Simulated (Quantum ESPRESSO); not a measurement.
# CsPbCl3 (Pm-3m): functionals and potentials for phonons, part 2 of 5

Aim: how far do the phonons of CsPbCl3 (Pm-3m) hang on the functional and the potentials?

Quantum ESPRESSO 7.5; DFT LDA, scalar-relativistic, plane waves, PseudoDojo norm-conserving pseudopotentials.

So far. Step 2 (A first look): A gap of 1.7 eV opens on this mesh, so the crystal is taken as an insulator; the start stands at -1.1 GPa. Step 4 (Self-consistent run for the response): The cell stands at -0.024 GPa, close enough for phonons.

## (5) Zone-centre response

At q = 0 one unit cell holds all displacements; symmetry groups them into irreducible representations that are solved one by one. The response to a field gives ε∞ and the Born charges, which polar modes need.

ph.in

```
phonons
&inputph
   prefix = 'x'
   outdir = './tmp'
   fildyn = 'g.dyn'
   tr2_ph = 1.0d-18
   epsil = .true.
/
0.000000000000 0.000000000000 0.000000000000
```

Command:

```sh
OMP_NUM_THREADS=1 mpirun -n 4 ph.x -nk 4 -in ph.in > ph.out
```

Output:

```text
[banners, grids, parts of the stress and lines that vanish by symmetry left out]
[banner, memory and clock lines left out]
Program PHONON v.7.5

     ./tmp/x.save/

     IMPORTANT: XC functional enforced from input :
     Exchange-correlation= PW
                           (   1   4   0   0   0   0   0)
     Any further DFT definition will be discarded
     Please, verify this is what you really want

     G-vector sticks info

     Reading collected, re-writing distributed wavefunctions in ./tmp/

     Number and degeneracy of irreps per q-point
       N         xq(1)         xq(2)         xq(3)   N irreps
       1   0.000000000   0.000000000   0.000000000       5
        3   3   3   3   3

     Calculation of q =    0.0000000   0.0000000   0.0000000

     phonons

     bravais-lattice index     =            1
     lattice parameter (alat)  =      10.4484  a.u.
     unit-cell volume          =    1140.6381 (a.u.)^3
     number of atoms/cell      =            5
     number of atomic types    =            3
     kinetic-energy cut-off    =      56.0000  Ry
     charge density cut-off    =     224.0000  Ry
     convergence threshold     =      1.0E-18
     beta                      =       0.7000
     number of iterations used =            4
     Exchange-correlation= PW
                           (   1   4   0   0   0   0   0)

     celldm(1)=   10.44839  celldm(2)=    0.00000  celldm(3)=    0.00000
     celldm(4)=    0.00000  celldm(5)=    0.00000  celldm(6)=    0.00000

     crystal axes: (cart. coord. in units of alat)
               a(1) = (  1.0000  0.0000  0.0000 )
               a(2) = (  0.0000  1.0000  0.0000 )
               a(3) = (  0.0000  0.0000  1.0000 )

     reciprocal axes: (cart. coord. in units 2 pi/alat)
               b(1) = (  1.0000  0.0000  0.0000 )
               b(2) = (  0.0000  1.0000  0.0000 )
               b(3) = (  0.0000  0.0000  1.0000 )

     Atoms inside the unit cell:

     Cartesian axes

     site n.  atom      mass           positions (alat units)
        1  Cs    132.9055   tau(    1) = (    0.00000    0.00000    0.00000  )
        2  Pb    207.2000   tau(    2) = (    0.50000    0.50000    0.50000  )
        3  Cl     35.4500   tau(    3) = (    0.50000    0.50000    0.00000  )
        4  Cl     35.4500   tau(    4) = (    0.00000    0.50000    0.50000  )
        5  Cl     35.4500   tau(    5) = (    0.50000    0.00000    0.50000  )

     Computing dynamical matrix for
                    q = (   0.0000000   0.0000000   0.0000000 )

     49 Sym.Ops. (with q -> -q+G )

     G cutoff =  619.4223  (  64493 G-vectors)     FFT grid: ( 50, 50, 50)
     number of k points=    10
                       cart. coord. in units 2pi/alat
        k(    1) = (   0.0000000   0.0000000   0.0000000), wk =   0.0312500
        k(    2) = (   0.0000000   0.0000000   0.2500000), wk =   0.1875000
        k(    3) = (   0.0000000   0.0000000  -0.5000000), wk =   0.0937500
        [... further k-points left out ...]

     PseudoPot. # 1 for Cs read from file:
     ./pseudo/Cs.upf
     Pseudo is Norm-conserving + core correction, Zval =  9.0

     PseudoPot. # 2 for Pb read from file:
     ./pseudo/Pb.upf
     Pseudo is Norm-conserving + core correction, Zval = 14.0

     PseudoPot. # 3 for Cl read from file:
     ./pseudo/Cl.upf
     Pseudo is Norm-conserving + core correction, Zval =  7.0

     Mode symmetry, O_h (m-3m)  point group:

     Electric field:
     Dielectric constant
     Born effective charges as d Force / d E

     Atomic displacements:
     There are    5 irreducible representations

     Representation     1      3 modes -  To be done

     Representation     2      3 modes -  To be done

     Representation     3      3 modes -  To be done

     Representation     4      3 modes -  To be done

     Representation     5      3 modes -  To be done

     Alpha used in Ewald sum =   2.1000

     Electric Fields Calculation

      iter #   1   av.it.:   6.7
      thresh= 1.000E-02 alpha_mix =  0.700 |ddv_scf|^2 =  2.026E-07

      [... iterations left out ...]
      iter #  11   av.it.:  13.2
      thresh= 1.684E-10 alpha_mix =  0.700 |ddv_scf|^2 =  4.577E-20

     End of electric fields calculation

          Dielectric constant in cartesian axis

          (       5.500417155       0.000000000       0.000000000 )
          (       0.000000000       5.500417155       0.000000000 )
          (       0.000000000       0.000000000       5.500417155 )

          Effective charges (d Force / dE) in cartesian axis without acoustic sum rule applied (asr)

           atom    1  Cs    Mean Z*:        1.31262
      Ex  (        1.31262        0.00000        0.00000 )
      Ey  (        0.00000        1.31262        0.00000 )
      Ez  (        0.00000        0.00000        1.31262 )
           atom    2  Pb    Mean Z*:        3.95770
      Ex  (        3.95770        0.00000        0.00000 )
      Ey  (        0.00000        3.95770        0.00000 )
      Ez  (        0.00000        0.00000        3.95770 )
           atom    3  Cl    Mean Z*:       -1.97401
      Ex  (       -0.53562        0.00000        0.00000 )
      Ey  (        0.00000       -0.53562        0.00000 )
      Ez  (        0.00000        0.00000       -4.85078 )
           atom    4  Cl    Mean Z*:       -1.97401
      Ex  (       -4.85078        0.00000        0.00000 )
      Ey  (        0.00000       -0.53562        0.00000 )
      Ez  (        0.00000        0.00000       -0.53562 )
           atom    5  Cl    Mean Z*:       -1.97401
      Ex  (       -0.53562        0.00000        0.00000 )
      Ey  (        0.00000       -4.85078        0.00000 )
      Ez  (        0.00000        0.00000       -0.53562 )

          Effective charges Sum: Mean:       -0.65171
             -0.65171        0.00000        0.00000
              0.00000       -0.65171        0.00000
              0.00000        0.00000       -0.65171

          Effective charges (d Force / dE) in cartesian axis with asr applied:
           atom    1  Cs    Mean Z*:        1.44296
      E*x (        1.44296        0.00000        0.00000 )
      E*y (        0.00000        1.44296        0.00000 )
      E*z (        0.00000        0.00000        1.44296 )
           atom    2  Pb    Mean Z*:        4.08804
      E*x (        4.08804        0.00000        0.00000 )
      E*y (        0.00000        4.08804        0.00000 )
      E*z (        0.00000        0.00000        4.08804 )
           atom    3  Cl    Mean Z*:       -1.84367
      E*x (       -0.40528        0.00000        0.00000 )
      E*y (        0.00000       -0.40528        0.00000 )
      E*z (        0.00000        0.00000       -4.72044 )
           atom    4  Cl    Mean Z*:       -1.84367
      E*x (       -4.72044        0.00000        0.00000 )
      E*y (        0.00000       -0.40528        0.00000 )
      E*z (        0.00000        0.00000       -0.40528 )
           atom    5  Cl    Mean Z*:       -1.84367
      E*x (       -0.40528        0.00000        0.00000 )
      E*y (        0.00000       -4.72044        0.00000 )
      E*z (        0.00000        0.00000       -0.40528 )

     Representation #   1 modes #   1   2   3

     Self-consistent Calculation

      iter #   1   av.it.:   6.1
      thresh= 1.000E-02 alpha_mix =  0.700 |ddv_scf|^2 =  1.390E-07

      [... iterations left out ...]
      iter #   9   av.it.:  14.1
      thresh= 4.704E-10 alpha_mix =  0.700 |ddv_scf|^2 =  5.924E-19

     End of self-consistent calculation

     Convergence has been achieved

     Representation #   2 modes #   4   5   6

     Self-consistent Calculation

      iter #   1   av.it.:   6.8
      thresh= 1.000E-02 alpha_mix =  0.700 |ddv_scf|^2 =  1.260E-06

      [... iterations left out ...]
      iter #  10   av.it.:  13.9
      thresh= 1.232E-10 alpha_mix =  0.700 |ddv_scf|^2 =  1.708E-19

     End of self-consistent calculation

     Convergence has been achieved

     Representation #   3 modes #   7   8   9

     Self-consistent Calculation

      iter #   1   av.it.:   4.4
      thresh= 1.000E-02 alpha_mix =  0.700 |ddv_scf|^2 =  1.152E-07

      [... iterations left out ...]
      iter #   9   av.it.:  13.3
      thresh= 3.272E-10 alpha_mix =  0.700 |ddv_scf|^2 =  1.619E-19

     End of self-consistent calculation

     Convergence has been achieved

     Representation #   4 modes #  10  11  12

     Self-consistent Calculation

      iter #   1   av.it.:   6.0
      thresh= 1.000E-02 alpha_mix =  0.700 |ddv_scf|^2 =  3.288E-07

      [... iterations left out ...]
      iter #  10   av.it.:  13.3
      thresh= 1.954E-10 alpha_mix =  0.700 |ddv_scf|^2 =  1.310E-19

     End of self-consistent calculation

     Convergence has been achieved

     Representation #   5 modes #  13  14  15

     Self-consistent Calculation

      iter #   1   av.it.:   5.2
      thresh= 1.000E-02 alpha_mix =  0.700 |ddv_scf|^2 =  7.236E-08

      [... iterations left out ...]
      iter #   7   av.it.:  13.9
      thresh= 3.508E-10 alpha_mix =  0.700 |ddv_scf|^2 =  5.937E-20

     End of self-consistent calculation

     Convergence has been achieved

     Number of q in the star =    1
     List of q in the star:
          1   0.000000000   0.000000000   0.000000000

          Dielectric constant in cartesian axis

          (       5.500417155       0.000000000       0.000000000 )
          (       0.000000000       5.500417155       0.000000000 )
          (       0.000000000       0.000000000       5.500417155 )

          Effective charges (d Force / dE) in cartesian axis without acoustic sum rule applied (asr)

           atom    1  Cs    Mean Z*:        1.31262
      Ex  (        1.31262        0.00000        0.00000 )
      Ey  (        0.00000        1.31262        0.00000 )
      Ez  (        0.00000        0.00000        1.31262 )
           atom    2  Pb    Mean Z*:        3.95770
      Ex  (        3.95770        0.00000        0.00000 )
      Ey  (        0.00000        3.95770        0.00000 )
      Ez  (        0.00000        0.00000        3.95770 )
           atom    3  Cl    Mean Z*:       -1.97401
      Ex  (       -0.53562        0.00000        0.00000 )
      Ey  (        0.00000       -0.53562        0.00000 )
      Ez  (        0.00000        0.00000       -4.85078 )
           atom    4  Cl    Mean Z*:       -1.97401
      Ex  (       -4.85078        0.00000        0.00000 )
      Ey  (        0.00000       -0.53562        0.00000 )
      Ez  (        0.00000        0.00000       -0.53562 )
           atom    5  Cl    Mean Z*:       -1.97401
      Ex  (       -0.53562        0.00000        0.00000 )
      Ey  (        0.00000       -4.85078        0.00000 )
      Ez  (        0.00000        0.00000       -0.53562 )

          Effective charges Sum: Mean:       -0.65171
             -0.65171        0.00000        0.00000
              0.00000       -0.65171        0.00000
              0.00000        0.00000       -0.65171

          Effective charges (d Force / dE) in cartesian axis with asr applied:
           atom    1  Cs    Mean Z*:        1.44296
      E*x (        1.44296        0.00000        0.00000 )
      E*y (        0.00000        1.44296        0.00000 )
      E*z (        0.00000        0.00000        1.44296 )
           atom    2  Pb    Mean Z*:        4.08804
      E*x (        4.08804        0.00000        0.00000 )
      E*y (        0.00000        4.08804        0.00000 )
      E*z (        0.00000        0.00000        4.08804 )
           atom    3  Cl    Mean Z*:       -1.84367
      E*x (       -0.40528        0.00000        0.00000 )
      E*y (        0.00000       -0.40528        0.00000 )
      E*z (        0.00000        0.00000       -4.72044 )
           atom    4  Cl    Mean Z*:       -1.84367
      E*x (       -4.72044        0.00000        0.00000 )
      E*y (        0.00000       -0.40528        0.00000 )
      E*z (        0.00000        0.00000       -0.40528 )
           atom    5  Cl    Mean Z*:       -1.84367
      E*x (       -0.40528        0.00000        0.00000 )
      E*y (        0.00000       -4.72044        0.00000 )
      E*z (        0.00000        0.00000       -0.40528 )

     Diagonalizing the dynamical matrix

     q = (    0.000000000   0.000000000   0.000000000 )

 **************************************************************************
     freq (    1) =      -1.120158 [THz] =     -37.364459 [cm-1]
     freq (    2) =      -1.120158 [THz] =     -37.364459 [cm-1]
     freq (    3) =      -1.120158 [THz] =     -37.364459 [cm-1]
     freq (    4) =      -1.013042 [THz] =     -33.791435 [cm-1]
     freq (    5) =      -1.013042 [THz] =     -33.791435 [cm-1]
     freq (    6) =      -1.013042 [THz] =     -33.791435 [cm-1]
     freq (    7) =       0.033384 [THz] =       1.113565 [cm-1]
     freq (    8) =       0.033384 [THz] =       1.113565 [cm-1]
     freq (    9) =       0.033384 [THz] =       1.113565 [cm-1]
     freq (   10) =       1.056088 [THz] =      35.227299 [cm-1]
     freq (   11) =       1.056088 [THz] =      35.227299 [cm-1]
     freq (   12) =       1.056088 [THz] =      35.227299 [cm-1]
     freq (   13) =       4.817129 [THz] =     160.682144 [cm-1]
     freq (   14) =       4.817129 [THz] =     160.682144 [cm-1]
     freq (   15) =       4.817129 [THz] =     160.682144 [cm-1]
 **************************************************************************

     Mode symmetry, O_h (m-3m)  point group:

     freq (   1-   3) =        -37.4  [cm-1]   --> T_1u G_15  G_4- I
     freq (   4-   6) =        -33.8  [cm-1]   --> T_2u G_25  G_5-
     freq (   7-   9) =          1.1  [cm-1]   --> T_1u G_15  G_4- I
     freq (  10-  12) =         35.2  [cm-1]   --> T_1u G_15  G_4- I
     freq (  13-  15) =        160.7  [cm-1]   --> T_1u G_15  G_4- I
```

It took 27 min on 4 MPI ranks of Intel Xeon at 2.50GHz (Skylake/Cascade Lake), shared host.

Numbers from this step:

```yaml
miss_of_the_charge_sum_rule: 0.6517 e
largest_acoustic_frequency_at_the_zone_centre_before_the_sum_rule: 1.11 cm⁻¹
highest_optical_zone_centre_mode_no_lo_to_term: 160.7 cm⁻¹
lowest_optical_zone_centre_mode: -37.36 cm⁻¹
mean_high_frequency_dielectric_constant: 5.500
largest_born_charge_in_size_third_of_the_trace: 3.958 e
```

Born charge (rows field, columns displacement), before the sum rule (e), principal values of the symmetric part by kind of site:

```csv
atom,atoms with these values,low,middle,high,mean
Cs1,1,1.31,1.31,1.31,1.31
Pb2,1,3.96,3.96,3.96,3.96
Cl3,3,-4.85,-0.54,-0.54,-1.97
```

In full for Cs1:

```
1.31 0.00 0.00
0.00 1.31 0.00
0.00 0.00 1.31
```

High-frequency dielectric tensor:

```
5.50 0.00 0.00
0.00 5.50 0.00
0.00 0.00 5.50
```

The acoustic modes at Γ come out as far as 1.1 cm⁻¹ from zero, where they should vanish, a small numerical error; the Born charges miss their sum rule by 0.65 e, too much: mesh or cutoff is short for the field response. The lowest optical mode is imaginary, 37i cm⁻¹, an instability at this level and on this k mesh.

## (6) Modes with the sum rule

A rigid shift of the crystal must cost nothing, but grids and finite bases break this; the acoustic sum rule is imposed before the matrix is diagonalised again. With Born charges the intensities follow; a static dielectric tensor has no meaning with imaginary modes.

dynmat.in

```
&input
   fildyn = 'g.dyn'
   asr = 'simple'
   fileig = 'dynmat.eig'
   lperm = .true.
/
```

Command:

```sh
dynmat.x -in dynmat.in > dynmat.out
```

Output:

```text
[banner, memory and clock lines left out]
Program DYNMAT v.7.5

     Reading Dynamical Matrix from file g.dyn
     ...Force constants read
     ...epsilon and Z* read
     A direction for q was not specified:TO-LO splitting will be absent

     Polarizability (A^3 units)
     multiply by 0.399978 for Clausius-Mossotti correction
        60.533276    0.000000    0.000000
         0.000000   60.533276    0.000000
         0.000000    0.000000   60.533276

     IR activities are in (D/A)^2/amu units

# mode   [cm-1]    [THz]      IR
    1    -37.38   -1.1207    0.4906
    2    -37.38   -1.1207    0.4906
    3    -37.38   -1.1207    0.4906
    4    -33.80   -1.0133    0.0000
    5    -33.80   -1.0133    0.0000
    6    -33.80   -1.0133    0.0000
    7      0.00    0.0000    0.0000
    8      0.00    0.0000    0.0000
    9      0.00    0.0000    0.0000
   10     35.21    1.0555    0.0678
   11     35.21    1.0555    0.0678
   12     35.21    1.0555    0.0678
   13    160.68    4.8170   16.3793
   14    160.68    4.8170   16.3793
   15    160.68    4.8170   16.3793

Electronic dielectric permittivity tensor (relative, adimensional)
         5.500417    0.000000    0.000000
         0.000000    5.500417    0.000000
         0.000000    0.000000    5.500417

 ... with zone-center polar mode contributions
        14.196517    0.000000    0.000000
         0.000000   14.196517    0.000000
         0.000000    0.000000   14.196517

[end of the log left out, with the tail of the file of modes that dynmat.x writes under the same name]
```

It took 0.75 s on 1 thread.

Read from the output:

| Property | Result |
| --- | --- |
| lowest optical zone-centre mode | -37.38 cm⁻¹ |

Unit eigenvectors of the mass-weighted matrix after the sum rule; no LO-TO term. Modes at Γ, with each element's share of the kinetic energy (negative means imaginary):

```csv
mode,frequency (cm⁻¹),Cs %,Pb %,Cl %
1,-37.4,32,0,68
2,-37.4,32,0,68
3,-37.4,32,0,68
4,-33.8,0,0,100
5,-33.8,0,0,100
6,-33.8,0,0,100
7,0.0,30,46,24
8,0.0,30,46,24
9,0.0,30,46,24
10,35.2,38,40,22
11,35.2,38,40,22
12,35.2,38,40,22
13,160.7,0,14,86
14,160.7,0,14,86
15,160.7,0,14,86
```

Displacements in mode 2 (-37.4 cm⁻¹), the largest set to 1:
```
Cs1 -0.05 -0.50  0.01
Pb2  0.00 -0.01  0.00
Cl3  0.10  1.00  0.00
Cl4  0.00  1.00 -0.02
Cl5  0.10 -0.02 -0.02
```

Displacements in mode 15 (160.7 cm⁻¹), the largest set to 1:
```
Cs1  0.00  0.00 -0.01
Pb2  0.00  0.00 -0.17
Cl3  0.00  0.00  1.00
Cl4  0.00  0.00  0.00
Cl5  0.00  0.00  0.00
```

Degenerate modes summed, no LO-TO term; imaginary modes left out. Lines of the infrared spectrum (strongest = 100):

```csv
position (cm⁻¹),lines merged,"IR intensity, relative"
35,3,0.4
161,3,100
```

The rule moves no optical mode by more than 0.1 cm⁻¹.

## (7) The LO-TO splitting (1 0 0)

A longitudinal polar mode sets up a macroscopic field that stiffens it; the term hangs on the direction from which q goes to zero.

dynmat.in

```
&input
   fildyn = 'g.dyn'
   asr = 'simple'
   fileig = 'dynmat.eig'
   q(1) = 1.0
   q(2) = 0.0
   q(3) = 0.0
/
```

Command:

```sh
dynmat.x -in dynmat.in > dynmat.out
```

Output:

```text
[banner, memory and clock lines left out]
Program DYNMAT v.7.5

     Reading Dynamical Matrix from file g.dyn
     ...Force constants read
     ...epsilon and Z* read

     Polarizability (A^3 units)
     multiply by 0.399978 for Clausius-Mossotti correction
        60.533276    0.000000    0.000000
         0.000000   60.533276    0.000000
         0.000000    0.000000   60.533276

     IR activities are in (D/A)^2/amu units

# mode   [cm-1]    [THz]      IR
    1    -37.38   -1.1207    0.4906
    2    -37.38   -1.1207    0.4906
    3    -33.80   -1.0133    0.0000
    4    -33.80   -1.0133    0.0000
    5    -33.80   -1.0133    0.0000
    6    -30.70   -0.9205    0.0788
    7     -0.00   -0.0000    0.0000
    8     -0.00   -0.0000    0.0000
    9      0.00    0.0000    0.0000
   10     35.21    1.0555    0.0678
   11     35.21    1.0555    0.0678
   12     36.24    1.0863    0.0150
   13    160.68    4.8170   16.3793
   14    160.68    4.8170   16.3793
   15    253.27    7.5928   16.8439

[end of the log left out, with the tail of the file of modes that dynmat.x writes under the same name]
```

The job ended after 0.69 s (1 thread).

This step gave:

```yaml
highest_mode_moved_by_the_lo_to_term: 253.3 cm⁻¹
```

Zone-centre frequencies as printed; negative means imaginary. Modes:

```csv
mode,frequency (cm⁻¹)
1,-37.38
2,-37.38
3,-33.8
4,-33.8
5,-33.8
6,-30.7
7,0
8,0
9,0
10,35.21
11,35.21
12,36.24
13,160.7
14,160.7
15,253.3
```

The field moves 3 modes; the highest of them now lies at 253 cm⁻¹, where the highest that moved away lay at 161.

(Continued in part 3 of 5.)

[Host names and launcher messages were left out of these logs when they were recorded.]

[Logs are printed without paths, hosts, clocks, repeated set-up lines and the standing remarks that a program may print on its own settings, such as how far it seeks lower states.]

[Hosts, paths, dates, database ids (printed as entryN), source tags and the programs' standing remarks are cut or masked in the printed files.]
